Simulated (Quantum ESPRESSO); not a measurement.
# Angle-resolved view of monolayer T-TaS2, part 4 of 13

Aim: the bands that angle-resolved photoemission would see on monolayer T-TaS2, and the vacuum level. The plain 1×1 cell leaves out the charge-density wave that the real sheet forms.

Quantum ESPRESSO 7.5; DFT, PBE, plane waves, ultrasoft GBRV pseudopotentials, scalar-relativistic (the session's first sound run).

So far. Step 2 (The crystal that the slab is cut from: self-consistent …): The run ends at a pressure of 8.54 GPa, with forces up to 1.2 eV/Å. Step 4 (Projected DOS and spectra): At the Fermi level the DOS is 1.64 states/eV a cell, and on the broadened curves Ta 5d holds 71 % of the total there.

### 5. Relaxing the atoms

System of this step: TaS2. The cell holds 3 atoms: 2 S and 1 Ta. Cell: a = 3.350 Å, b = 3.350 Å, c = 17.930 Å, α = 90.0°, β = 90.0°, γ = 120.0°. It derives from TaS2. How the cell was made: sheets cut from a layered crystal; 1 sheet. Regions: L1, 1 atom (1 S); L2, 1 atom (1 Ta); L3, 1 atom (1 S). Vacuum lies along c.

Levels and vacuum steps follow bond lengths, so the atoms are relaxed first. A dispersion term is on.

The input, relax.in:

```
&control
  calculation = 'relax'
  prefix = 'pes'
  outdir = './tmp'
  pseudo_dir = './pp'
  tprnfor = .true.
  nstep = 45
  forc_conv_thr = 0.00117
/
&system
  ibrav = 0
  nat = 3
  ntyp = 2
  ecutwfc = 40.0
  ecutrho = 200.0
  occupations = 'smearing'
  nbnd = 21
  smearing = 'fd'
  degauss = 0.00147
  nspin = 2
  starting_magnetization(2) = -0.046
  vdw_corr = 'dft-d3'
  dftd3_version = 4
/
&electrons
  conv_thr = 1.8e-08
  mixing_beta = 0.3
  electron_maxstep = 120
  mixing_mode = 'local-TF'
/
&ions
/
ATOMIC_SPECIES
S 32.0600 s_pbe_v1.4.uspp.F.UPF
Ta 180.9479 ta_pbe_v1.uspp.F.UPF
CELL_PARAMETERS angstrom
 3.350000000 0.000000000 0.000000000
 -1.675000000 2.901185103 0.000000000
 0.000000000 0.000000000 17.930000000
ATOMIC_POSITIONS crystal
S 0.333333333 0.666666667 0.581706637
Ta 0.000000000 0.000000000 0.500000000
S 0.666666667 0.333333333 0.418293363
K_POINTS automatic
6 6 1 0 0 0
```

Command:

```sh
> OMP_NUM_THREADS=1 mpirun -n 4 pw.x -nk 4 -in relax.in > relax.out
```

The log of the run:

```text
[banner, memory and clock lines left out]
Program PWSCF v.7.5 starts

          URL

     Message from routine setup:
     using ibrav=0 with symmetry is DISCOURAGED, use correct ibrav instead

     G-vector sticks info

     bravais-lattice index     =            0
     lattice parameter (alat)  =       6.3306  a.u.
     unit-cell volume          =    1175.9724 (a.u.)^3
     number of atoms/cell      =            3
     number of atomic types    =            2
     number of electrons       =        25.00
     number of Kohn-Sham states=           21
     kinetic-energy cutoff     =      40.0000  Ry
     charge density cutoff     =     200.0000  Ry
     scf convergence threshold =      1.8E-08
     mixing beta               =       0.3000
     number of iterations used =            8  local-TF  mixing
     energy convergence thresh.=      1.0E-04
     force convergence thresh. =      1.2E-03
     Exchange-correlation= SLA  PW   PBE  PBE
                           (   1   4   3   4   0   0   0)
     nstep                     =           45

     celldm(1)=   6.330583  celldm(2)=   0.000000  celldm(3)=   0.000000
     celldm(4)=   0.000000  celldm(5)=   0.000000  celldm(6)=   0.000000

     crystal axes: (cart. coord. in units of alat)
               a(1) = (   1.000000   0.000000   0.000000 )
               a(2) = (  -0.500000   0.866025   0.000000 )
               a(3) = (   0.000000   0.000000   5.352239 )

     reciprocal axes: (cart. coord. in units 2 pi/alat)
               b(1) = (  1.000000  0.577350 -0.000000 )
               b(2) = (  0.000000  1.154701  0.000000 )
               b(3) = (  0.000000 -0.000000  0.186838 )

     PseudoPot. # 1 for S  read from file:
     ./pp/s_pbe_v1.4.uspp.F.UPF
     Pseudo is Ultrasoft + core correction, Zval =  6.0
     Generated by new atomic code, or converted to UPF format
     Using radial grid of  907 points,  6 beta functions with:
                l(1) =   0
                l(2) =   0
                l(3) =   1
                l(4) =   1
                l(5) =   2
                l(6) =   2
     Q(r) pseudized with  8 coefficients,  rinner =    1.300   1.300   1.300
                                                       1.300   1.300

     PseudoPot. # 2 for Ta read from file:
     ./pp/ta_pbe_v1.uspp.F.UPF
     Pseudo is Ultrasoft + core correction, Zval = 13.0
     Generated by new atomic code, or converted to UPF format
     Using radial grid of  921 points,  7 beta functions with:
                l(1) =   0
                l(2) =   0
                l(3) =   1
                l(4) =   1
                l(5) =   2
                l(6) =   2
                l(7) =   3
     Q(r) pseudized with  6 coefficients,  rinner =    1.300   1.300   1.300
                                                       1.300   1.300   1.300
                                                       1.300

     atomic species   valence    mass     pseudopotential
     S                 6.00    32.06000     S ( 1.00)
     Ta               13.00   180.94790     Ta( 1.00)

     Starting magnetic structure
     atomic species   magnetization
     S               0.000
     Ta             -0.046

     12 Sym. Ops., with inversion, found

   Cartesian axes

     site n.     atom                  positions (alat units)
         1        S      tau(   1) = (  -0.0000000   0.5773503   3.1134328  )
         2        Ta     tau(   2) = (   0.0000000   0.0000000   2.6761194  )
         3        S      tau(   3) = (   0.5000000   0.2886751   2.2388060  )

     DFT-D3 Dispersion Correction (3-body terms):
       Reference C6 values for interpolation:

         atom   Coordination number   C6
         S          0.000           268.01
         S          0.995           261.99
         S          1.990           251.62
         Ta         0.000          2327.65
         Ta         1.946          1319.50
         Ta         2.899           917.54

       Values used:

         atom   Coordination number  R0_AB[au]  C6      C8
         S          3.399            3.128    251.62  12327.25
         Ta        10.065            3.872    917.54 163439.10
         S          3.399            3.128    251.62  12327.25

         Molecular C6 ( Ry / a.u.^6 ) =      3830.07

     number of k points=     7  Fermi-Dirac smearing, width (Ry)=  0.0015
                       cart. coord. in units 2pi/alat
        k(    1) = (   0.0000000   0.0000000   0.0000000), wk =   0.0277778
        k(    2) = (   0.0000000   0.1924501   0.0000000), wk =   0.1666667
        k(    3) = (   0.0000000   0.3849002   0.0000000), wk =   0.1666667
        k(    4) = (   0.0000000  -0.5773503   0.0000000), wk =   0.0833333
        k(    5) = (   0.1666667   0.2886751   0.0000000), wk =   0.1666667
        k(    6) = (   0.1666667   0.4811252   0.0000000), wk =   0.3333333
        k(    7) = (   0.3333333   0.5773503   0.0000000), wk =   0.0555556

     Dense  grid:    56259 G-vectors     FFT dimensions: (  30,  30, 160)

     Smooth grid:    40187 G-vectors     FFT dimensions: (  25,  25, 144)

     Generating pointlists ...
     new r_m :   0.2988 (alat units)  1.8914 (a.u.) for type    1
     new r_m :   0.2988 (alat units)  1.8914 (a.u.) for type    2

     Initial potential from superposition of free atoms

     starting charge      24.9988, renormalised to      25.0000

     negative rho (up, down):  4.317E-02 4.736E-02
     Starting wfcs are   21 randomized atomic wfcs

     per-process dynamical memory:    64.0 Mb

     Self-consistent Calculation

     iteration #  1     ecut=    40.00 Ry     beta= 0.30
     Davidson diagonalization with overlap
     ethr =  1.00E-02,  avg # of iterations =  9.2

     Threshold (ethr) on eigenvalues was too large:
     Diagonalizing with lowered threshold

     Davidson diagonalization with overlap
     ethr =  5.02E-04,  avg # of iterations =  2.8

     negative rho (up, down):  4.374E-02 4.676E-02

     total energy              =    -190.37636403 Ry
     estimated scf accuracy    <       0.13378344 Ry

     total magnetization       =    -0.25 Bohr mag/cell
     absolute magnetization    =     0.26 Bohr mag/cell

     iteration #  2     ecut=    40.00 Ry     beta= 0.30
     Davidson diagonalization with overlap
     ethr =  5.35E-04,  avg # of iterations =  1.0

     negative rho (up, down):  4.580E-02 4.601E-02

     total energy              =    -190.34739845 Ry
     estimated scf accuracy    <       0.07532448 Ry

     total magnetization       =    -0.18 Bohr mag/cell
     absolute magnetization    =     0.19 Bohr mag/cell

[...]
XML data file
     NEW-OLD atomic charge density approx. for the potential

[...]
Generating pointlists ...

     per-process dynamical memory:    69.2 Mb

     Self-consistent Calculation

[...]
Threshold (ethr) on eigenvalues was too large:
     Diagonalizing with lowered threshold

[...]
total energy              =    -190.36244985 Ry
[...]
iteration #  5     ecut=    40.00 Ry     beta= 0.30
     Davidson diagonalization with overlap
     ethr =  6.71E-10,  avg # of iterations =  1.9

[...]
total energy              =    -190.36244985 Ry
     estimated scf accuracy    <       0.00000003 Ry

     total magnetization       =     0.00 Bohr mag/cell
     absolute magnetization    =     0.00 Bohr mag/cell

     iteration #  6     ecut=    40.00 Ry     beta= 0.30
     Davidson diagonalization with overlap
     ethr =  1.32E-10,  avg # of iterations =  2.4

     negative rho (up, down):  4.733E-02 4.733E-02

     total energy              =    -190.36244985 Ry
     estimated scf accuracy    <       0.00000002 Ry

     total magnetization       =     0.00 Bohr mag/cell
     absolute magnetization    =     0.00 Bohr mag/cell

     iteration #  7     ecut=    40.00 Ry     beta= 0.30
     Davidson diagonalization with overlap
     ethr =  7.06E-11,  avg # of iterations =  2.0

     negative rho (up, down):  4.733E-02 4.733E-02

     total energy              =    -190.36244985 Ry
     estimated scf accuracy    <       0.00000001 Ry

     total magnetization       =     0.00 Bohr mag/cell
     absolute magnetization    =     0.00 Bohr mag/cell

     iteration #  8     ecut=    40.00 Ry     beta= 0.30
     Davidson diagonalization with overlap
     ethr =  4.22E-11,  avg # of iterations =  1.8

     negative rho (up, down):  4.733E-02 4.733E-02

     total energy              =    -190.36244987 Ry
     estimated scf accuracy    <          8.4E-09 Ry

     total magnetization       =     0.00 Bohr mag/cell
     absolute magnetization    =     0.00 Bohr mag/cell

     iteration #  9     ecut=    40.00 Ry     beta= 0.30
     Davidson diagonalization with overlap
     ethr =  3.37E-11,  avg # of iterations =  1.0

     negative rho (up, down):  4.732E-02 4.732E-02

     total energy              =    -190.36244975 Ry
     estimated scf accuracy    <          7.4E-09 Ry

     total magnetization       =     0.00 Bohr mag/cell
     absolute magnetization    =     0.00 Bohr mag/cell

     iteration # 10     ecut=    40.00 Ry     beta= 0.30
     Davidson diagonalization with overlap
     ethr =  2.97E-11,  avg # of iterations =  2.5

     negative rho (up, down):  4.732E-02 4.732E-02

     total energy              =    -190.36244982 Ry
     estimated scf accuracy    <          1.9E-09 Ry

     total magnetization       =     0.00 Bohr mag/cell
     absolute magnetization    =     0.00 Bohr mag/cell

     iteration # 11     ecut=    40.00 Ry     beta= 0.30
     Davidson diagonalization with overlap
     ethr =  7.51E-12,  avg # of iterations =  1.4

     negative rho (up, down):  4.732E-02 4.732E-02

     total energy              =    -190.36244981 Ry
     estimated scf accuracy    <          1.7E-09 Ry

     total magnetization       =     0.00 Bohr mag/cell
     absolute magnetization    =     0.00 Bohr mag/cell

     iteration # 12     ecut=    40.00 Ry     beta= 0.30
     Davidson diagonalization with overlap
     ethr =  6.96E-12,  avg # of iterations =  2.0

     negative rho (up, down):  4.732E-02 4.732E-02

     Magnetic moment per site  (integrated on atomic sphere of radius R)
     atom   1 (R=0.299)  charge=  4.2193  magn=  0.0000
     atom   2 (R=0.299)  charge=  9.4461  magn=  0.0000
     atom   3 (R=0.299)  charge=  4.2193  magn=  0.0000

     End of self-consistent calculation

 ------ SPIN UP ------------

[...]
k = 0.0000-0.5774 0.0000 (  5046 PWs)   bands (ev):

[...]
k = 0.1667 0.4811 0.0000 (  5006 PWs)   bands (ev):

[...]
k = 0.3333 0.5774 0.0000 (  4986 PWs)   bands (ev):

[...]
4.5474   6.4913   8.4990   8.5111   8.5111

 ------ SPIN DOWN ----------

          k = 0.0000 0.0000 0.0000 (  5001 PWs)   bands (ev):

[...]
4.1508   4.3578   4.7163   5.1905   5.6313

          k = 0.0000 0.1925 0.0000 (  5051 PWs)   bands (ev):

[...]
4.1153   4.9680   5.3295   5.9290   7.0223

          k = 0.0000 0.3849 0.0000 (  5023 PWs)   bands (ev):

[...]
4.4819   5.9238   6.3680   6.4294   7.0657

          k = 0.0000-0.5774 0.0000 (  5046 PWs)   bands (ev):

   -68.7235 -35.4309 -35.2119 -35.1032 -13.1747 -12.4698  -6.6601  -4.7266
    -4.2379  -3.7509  -2.7297  -1.8313  -0.9851   2.6749   3.2480   4.7194
     4.8051   5.0030   6.3457   7.1970   8.3541

          k = 0.1667 0.2887 0.0000 (  5037 PWs)   bands (ev):

   -68.7283 -35.3118 -35.2008 -35.1242 -13.5802 -13.0216  -5.0383  -4.9590
    -4.4164  -3.2383  -3.0596  -1.9512   0.4550   0.9049   2.5201   3.5050
     4.4223   5.9280   6.3849   6.9032   7.2732

          k = 0.1667 0.4811 0.0000 (  5006 PWs)   bands (ev):

   -68.7235 -35.3943 -35.2493 -35.1031 -13.0167 -12.6666  -6.0262  -5.0054
    -4.0050  -3.7953  -3.3801  -2.7187   0.2903   1.8676   2.9800   3.8124
     5.3992   6.3146   6.7152   7.6013   8.0789

          k = 0.3333 0.5774 0.0000 (  4986 PWs)   bands (ev):

   -68.7219 -35.3439 -35.3439 -35.0961 -12.6786 -12.6786  -5.3302  -5.1556
    -5.1556  -3.5139  -3.5139  -3.3384   1.5753   1.7763   1.7763   4.5474
     4.5474   6.4913   8.4990   8.5111   8.5111

     the Fermi energy is     0.2613 ev

!    total energy              =    -190.36244981 Ry
     estimated scf accuracy    <          3.8E-11 Ry
     smearing contrib. (-TS)   =      -0.00058366 Ry
     internal energy E=F+TS    =    -190.36186615 Ry

     The total energy is F=E-TS. E is the sum of the following terms:
     one-electron contribution =    -785.08701664 Ry
     hartree contribution      =     392.59870793 Ry
     xc contribution           =     -59.17091057 Ry
     ewald contribution        =     261.35959854 Ry
     DFT-D3 Dispersion         =      -0.06224541 Ry

     total magnetization       =     0.00 Bohr mag/cell
     absolute magnetization    =     0.00 Bohr mag/cell

     convergence has been achieved in  12 iterations

     negative rho (up, down):  4.732E-02 4.732E-02

     Forces acting on atoms (cartesian axes, Ry/au):

     atom    1 type  1   force =     0.00000000    0.00000000    0.00009099
     atom    2 type  2   force =     0.00000000    0.00000000    0.00000000
     atom    3 type  1   force =     0.00000000    0.00000000   -0.00009099

     Total force =     0.000129     Total SCF correction =     0.000003
     Energy error            =      1.3E-05 Ry
     Gradient error          =      9.1E-05 Ry/Bohr

     bfgs converged in   5 scf cycles and   4 bfgs steps
     (criteria: energy <  1.0E-04 Ry, force <  1.2E-03 Ry/Bohr)

     End of BFGS Geometry Optimization

     Final energy             =    -190.3624498065 Ry

     File ./tmp/pes.bfgs deleted, as requested
Begin final coordinates

ATOMIC_POSITIONS (crystal)
S                0.3333333330        0.6666666670        0.5854960076
Ta               0.0000000000        0.0000000000        0.5000000000
S                0.6666666670        0.3333333330        0.4145039924
End final coordinates

     XML data file, charge density, pseudopotentials, collected wavefunctions

                                        0.00s GPU  (     910 calls)

Note: The following floating-point exceptions are signalling: IEEE_UNDERFLOW_FLAG
Note: The following floating-point exceptions are signalling: IEEE_UNDERFLOW_FLAG
Note: The following floating-point exceptions are signalling: IEEE_UNDERFLOW_FLAG
Note: The following floating-point exceptions are signalling: IEEE_UNDERFLOW_FLAG
```

The job ended after 2.4 min (4 MPI ranks of Intel Xeon Platinum 8259CL at 2.50GHz (Skylake/Cascade Lake), shared host; 9.5 min of CPU time).

Relaxation path:

| step | energy less that of the first step (eV) | largest force (eV/Å) |
| --- | --- | --- |
| 1 | 0.0000 | 1.0342 |
| 2 | -0.0362 | 0.6682 |
| 3 | -0.0588 | 0.3051 |
| 4 | -0.0656 | 0.0468 |
| 5 | -0.0658 | 0.0023 |

The atoms that moved most (Å):

| atom | dx | dy | dz | length |
| --- | --- | --- | --- | --- |
| S3 | 0.000 | 0.000 | -0.068 | 0.068 |
| S1 | 0.000 | 0.000 | 0.068 | 0.068 |

The relaxed structure:

```
CELL_PARAMETERS angstrom
3.35000 0.00000 0.00000
-1.67500 2.90118 0.00000
0.00000 0.00000 17.93000
ATOMIC_POSITIONS crystal
S 0.33333 0.66667 0.58550
Ta 0.00000 0.00000 0.50000
S 0.66667 0.33333 0.41450
```

This step gave:

| Property | Result |
| --- | --- |
| free energy | -2590.0131 eV |
| Fermi energy | 0.2613 eV |

The relaxation ends 22 meV an atom lower, with a largest force of 0.0023 eV/Å.

(Continued in part 5 of 13.)

[Logs are printed without paths, hosts, clocks, repeated set-up lines and the standing remarks that a program may print on its own settings, such as how far it seeks lower states.]

[Hosts, paths, dates, database ids (printed as entryN), source tags and the programs' standing remarks are cut or masked in the printed files.]

[Maps of the electrostatic potential energy from the unnamed code leave out the sawtooth potential of an applied field or a dipole correction, so their vacuum need not be flat; work functions include it.]
